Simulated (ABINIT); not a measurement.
# KI (Pm-3m): G0W0 in ABINIT against the k mesh, part 2 of 2

How does the gap of KI (Pm-3m) converge in the k mesh?

ABINIT 10.8.3; LDA and many-body steps on it, plane waves. Known limits of the many-body steps: not at the basis limit; no spin-orbit coupling; coarse k mesh.

So far. Step 4 (Empty states on the mesh, 4×4×4 mesh, 44 bands): On this mesh the gap is 2.984 eV. Step 5 (Screening, 1×1×1 mesh, 40 bands, screening to 106.1 eV): Local fields lower ε∞ by 19 %. On a Γ-centred mesh this coarse the value itself is usually too large, while a short band sum pulls it down.

## Step 8: 2×2×2

The self-energy is evaluated for the states that the input lists, and the levels follow from it, in one-shot runs by the linearised quasiparticle equation.

This step: G0W0 on LDA, plane waves, norm-conserving pseudopotentials.

Input file run.abi:

```
acell 3*1.0 Angstrom
rprim 
  4.291196660000 0.000000000000 0.000000000000
  0.000000000000 4.291196660000 0.000000000000
  0.000000000000 0.000000000000 4.291196660000
ntypat 2
znucl 19 53
natom 2
typat 1 2
xred 
  0.000000000000 0.000000000000 0.000000000000
  0.500000000000 0.500000000000 0.500000000000
pp_dirpath "pseudos"
pseudos "K.upf, I.upf"
ecut 32
ngkpt 2 2 2
nshiftk 1
shiftk 0 0 0
kptopt 1
chksymbreak 0
istwfk *1
occopt 1
irdwfk 1
optdriver 4
nband 40
gwcalctyp 0
ecutsigx 32
symsigma 1
nkptgw 2
kptgw 
  0.5000000000 0.5000000000 0.0000000000
  0.0000000000 0.0000000000 0.0000000000
bdgw 
  6 10
  6 11
ecuteps 3.9
irdscr 1
ppmodel 1
indata_prefix "in"
outdata_prefix "out"
tmpdata_prefix "tmp"
```

On the command line:

```bash
> OMP_NUM_THREADS=1 mpirun -n 4 abinit run.abi > log
```

Numbers of over 12 decimals in the logs are rounded to 6 here.

Output:

```text
.Version 10.8.3 of ABINIT. v10.8.2 released Aug 2026.

 Symmetries : space group Pm -3 m (#221); Bravais cP (primitive cubic)
[... echo of the input left out ...]
== DATASET  1 ==================================================================
-   mpi_nproc: 4, omp_nthreads: 1 (-1 if OMP is not activated)

--- !DatasetInfo
iteration_state: {dtset: 1, }
dimensions: {natom: 2, nkpt: 4, mband: 40, nsppol: 1, nspinor: 1, nspden: 1, mpw: 4636, }
cutoff_energies: {ecut:  32.0, pawecutdg:  -1.0, }
electrons: {nelect:   1.60000000E+01, charge:   0.00000000E+00, occopt:   1.00000000E+00, tsmear:   1.00000000E-02, }

 SIGMA: Calculation of the GW corrections

 Based on a program developped by R.W. Godby, V. Olevano, G. Onida, and L. Reining.
 Incorporated in ABINIT by V. Olevano, G.-M. Rignanese, and M. Torrent.
.Using double precision arithmetic ; gwpc =  8

[... cell and pseudopotentials left out ...]
--------------------------------------------------------------------------------

 ==== K-mesh for the wavefunctions ====
 Number of points in the irreducible wedge :     4
[... list of points left out ...]
 Together with 48 symmetry operations and time-reversal symmetry
 yields     8 points in the full Brillouin Zone.

 ==== Q-mesh for screening function ====
 Number of points in the irreducible wedge :     4
[... list of points left out ...]
 Together with 48 symmetry operations and time-reversal symmetry
 yields     8 points in the full Brillouin Zone.

 vcoul_init : cutoff-mode = AUXILIARY_FUNCTION
 q-points for optical limit:   1
     1)      0.000010    0.000020    0.000030
 setmesh: FFT mesh size selected  =    45x   45x   45
          total number of points  =        91125

 Number of electrons calculated from density =   16.0000; Expected =   16.0000
[...]
number of omega for Sigma on real axis              0
 max omega for Sigma on real axis  [eV]           0.00
 zcut for avoiding poles [eV]                     0.10

 EPSILON^-1 parameters (SCR file):
 dimension of the eps^-1 matrix on file            179
 dimension of the eps^-1 matrix used               179
 number of plane-waves for wavefunctions          4625
 number of bands                                    40
 number of q-points in IBZ                           4
 number of frequencies                               2
 number of real frequencies                          1
 number of imag frequencies                          1

 matrix elements of self-energy operator (all in [eV])

 Perturbative Calculation

--- !SelfEnergy_ee
iteration_state: {dtset: 1, }
kpoint     : [   0.500,    0.500,    0.000, ]
spin       : 1
KS_gap     :    3.663
QP_gap     :    5.450
Delta_QP_KS:    1.787
data: !SigmaeeData |
     Band     E0 <VxcDFT>   SigX SigC(E0)      Z dSigC/dE  Sig(E)    E-E0       E
        6  -0.429 -10.326 -13.514   2.186   0.801  -0.248 -11.129  -0.803  -1.231
        7  -0.429 -10.326 -13.514   2.186   0.801  -0.248 -11.129  -0.803  -1.231
        8   1.313 -11.349 -14.380   2.268   0.806  -0.240 -11.964  -0.615   0.698
[...]
--- !SelfEnergy_ee
iteration_state: {dtset: 1, }
kpoint     : [   0.000,    0.000,    0.000, ]
spin       : 1
KS_gap     :    3.352
QP_gap     :    5.206
Delta_QP_KS:    1.854
data: !SigmaeeData |
     Band     E0 <VxcDFT>   SigX SigC(E0)      Z dSigC/dE  Sig(E)    E-E0       E
[...]
10   5.876  -7.801  -3.166  -2.962   0.833  -0.201  -6.408   1.393   7.269
       11   5.876  -7.801  -3.166  -2.962   0.833  -0.201  -6.408   1.393   7.269

== END DATASET(S) ==============================================================
================================================================================

 -outvars: echo values of variables after computation  --------
           etotal      0.0000000000E+00
            nband          40
             nkpt           4
          spgroup         221
 [... the other variables as echoed above ...]

 Calculation completed.
```

Wall time 3.7 s (4 MPI ranks of Arm Neoverse V1, shared host); peak memory 0.55 GiB.

Numbers from this step:

```
G0W0 gap on the points computed              : 4.788 eV
starting gap on the mesh                     : 2.984 eV
k of the valence top                         : 0.5, 0.5, 0
k of the conduction bottom                   : 0, 0, 0
Z at the valence top                         : 0.806
Z at the conduction bottom                   : 0.835
least direct G0W0 gap on the computed points : 5.206 eV
```

The gap on the mesh goes from 2.98 eV to 4.79 eV, a correction of +1.80 eV.

## Step 9: Screening, 4×4×4 mesh, 40 bands, screening to 106.1 eV

This step: RPA screening on LDA, plane waves, norm-conserving pseudopotentials.

Edit run.abi of step 8 so:

```diff
@@ -15,3 +15,3 @@
 ecut 32
-ngkpt 2 2 2
+ngkpt 4 4 4
 nshiftk 1
@@ -23,17 +23,8 @@
 irdwfk 1
-optdriver 4
+optdriver 3
 nband 40
-gwcalctyp 0
-ecutsigx 32
-symsigma 1
-nkptgw 2
-kptgw 
-  0.5000000000 0.5000000000 0.0000000000
-  0.0000000000 0.0000000000 0.0000000000
-bdgw 
-  6 10
-  6 11
 ecuteps 3.9
-irdscr 1
-ppmodel 1
+inclvkb 2
+awtr 1
+symchi 1
 indata_prefix "in"
```

Output:

```text
.Version 10.8.3 of ABINIT. v10.8.2 released Aug 2026.

 Symmetries : space group Pm -3 m (#221); Bravais cP (primitive cubic)
[... echo of the input left out ...]
== DATASET  1 ==================================================================
-   mpi_nproc: 4, omp_nthreads: 1 (-1 if OMP is not activated)

--- !DatasetInfo
iteration_state: {dtset: 1, }
dimensions: {natom: 2, nkpt: 10, mband: 40, nsppol: 1, nspinor: 1, nspden: 1, mpw: 4636, }
cutoff_energies: {ecut:  32.0, pawecutdg:  -1.0, }
[...]
--------------------------------------------------------------------------------
[... chi0 elements left out ...]
 For q-point:  0.000010 0.000020 0.000030
  dielectric constant =   3.3320
  dielectric constant without local fields =   4.0686

  Average fulfillment of the sum rule on Im[epsilon] for q-point    1 :     56.41  [%]
[... wings left out ...]
  q-point number  2        q = ( 0.250000, 0.000000, 0.000000) [r.l.u.]
--------------------------------------------------------------------------------
[... chi0 elements left out ...]
  Average fulfillment of the sum rule on Im[epsilon] for q-point    2 :     78.32  [%]

 [... 8 further q-points ...]
```

Elapsed: 10 s, on 4 MPI ranks; peak memory 0.59 GiB.

Numbers from this step:

- ε∞ with local fields, on this mesh, along the program's q direction: 3.332
- the same without local fields: 4.069
- plasma frequency: 16.71 eV
- plane waves in the screening matrix: 179

## Step 10: 4×4×4

This step: G0W0 on LDA, plane waves, norm-conserving pseudopotentials.

Edit run.abi of step 9 so:

```diff
@@ -23,8 +23,17 @@
 irdwfk 1
-optdriver 3
+optdriver 4
 nband 40
+gwcalctyp 0
+ecutsigx 32
+symsigma 1
+nkptgw 2
+kptgw 
+  0.5000000000 0.5000000000 0.0000000000
+  0.0000000000 0.0000000000 0.0000000000
+bdgw 
+  6 10
+  6 11
 ecuteps 3.9
-inclvkb 2
-awtr 1
-symchi 1
+irdscr 1
+ppmodel 1
 indata_prefix "in"
```

Output:

```text
.Version 10.8.3 of ABINIT. v10.8.2 released Aug 2026.

 Symmetries : space group Pm -3 m (#221); Bravais cP (primitive cubic)
[... echo of the input left out ...]
== DATASET  1 ==================================================================
-   mpi_nproc: 4, omp_nthreads: 1 (-1 if OMP is not activated)

--- !DatasetInfo
iteration_state: {dtset: 1, }
dimensions: {natom: 2, nkpt: 10, mband: 40, nsppol: 1, nspinor: 1, nspden: 1, mpw: 4636, }
cutoff_energies: {ecut:  32.0, pawecutdg:  -1.0, }
[...]
Band     E0 <VxcDFT>   SigX SigC(E0)      Z dSigC/dE  Sig(E)    E-E0       E
[...]
10   5.876  -7.879  -3.443  -2.751   0.840  -0.191  -6.464   1.416   7.291
       11   5.876  -7.879  -3.443  -2.751   0.840  -0.191  -6.464   1.416   7.291

== END DATASET(S) ==============================================================
================================================================================

 -outvars: echo values of variables after computation  --------
           etotal      0.0000000000E+00
            nband          40
             nkpt          10
          spgroup         221
 [... the other variables as echoed above ...]

 Calculation completed.
```

Wall time 5.7 s (4 MPI ranks); peak memory 0.75 GiB.

Numbers from this step:

```yaml
g0w0_gap_on_the_points_computed: 4.928 eV
starting_gap_on_the_mesh: 2.984 eV
k_of_the_valence_top: 0.5, 0.5, 0
k_of_the_conduction_bottom: 0, 0, 0
least_direct_g0w0_gap_on_the_computed_points: 5.361 eV
```

Against the run before, the gap moves by +0.140 eV.

## Step 11: The runs together

Times are wall times on 4 MPI ranks of Arm Neoverse V1, shared host, good to a factor of about two. A run's time includes the screening step that it read.

```csv
run,mesh,bands,screening cutoff (eV),DFT gap (eV),gap on the mesh (eV),direct (eV),ε∞ used,time
1×1×1,1×1×1,40,106.1,3.352,3.677,3.677,12.37,5.1 s
2×2×2,2×2×2,40,106.1,2.984,4.788,5.206,4.79,7 s
4×4×4,4×4×4,40,106.1,2.984,4.928,5.361,3.33,16 s
```

## Step 12: Summary of results

```
1×1×1        : 3.677 eV
2×2×2        : 4.788 eV
4×4×4        : 4.928 eV
known limits : not at the basis limit; no spin-orbit coupling; coarse k mesh
```

**Reading.** The setting moved: k mesh. From 1×1×1 to 4×4×4 the gap moves by +1.25 eV, for 3.1 times the time. The last step still moves it by +0.140 eV. Bands and screening cutoff are coupled, so a series along one setting does not show full convergence. Bands and cutoff are finite, so the gap is not at the basis limit. The miss can reach some tenths of an eV and take either sign; the mesh is an error of its own. The 1×1×1 mesh is coarse for this cell, which bears on the long-range parts of exchange and screening. The many-body steps are scalar-relativistic: spin-orbit coupling is not in them.

[Paths, hosts, dates, memory and timing lines, banners, echoed tables and standing remarks are left out of the program output.]

[Logs are printed without paths, hosts, clocks, repeated set-up lines and the standing remarks that a program may print on its own settings, such as how far it seeks lower states.]

[Runs of the session that timed out or met a known fault of the program may be left out.]

[Hosts, paths, dates, database ids (printed as entryN), source tags and the programs' standing remarks are cut or masked in the printed files.]

[G0W0 gaps are taken among the corrected bands and points alone; a level outside them can change the order at an edge.]

[Where the unnamed code stands beside ABINIT at settings called matched, ABINIT's density can come from a denser mesh and the files from another edition; pairs whose starting gaps differed by over 0.03 eV were left out, so agreement reads better than it is.]
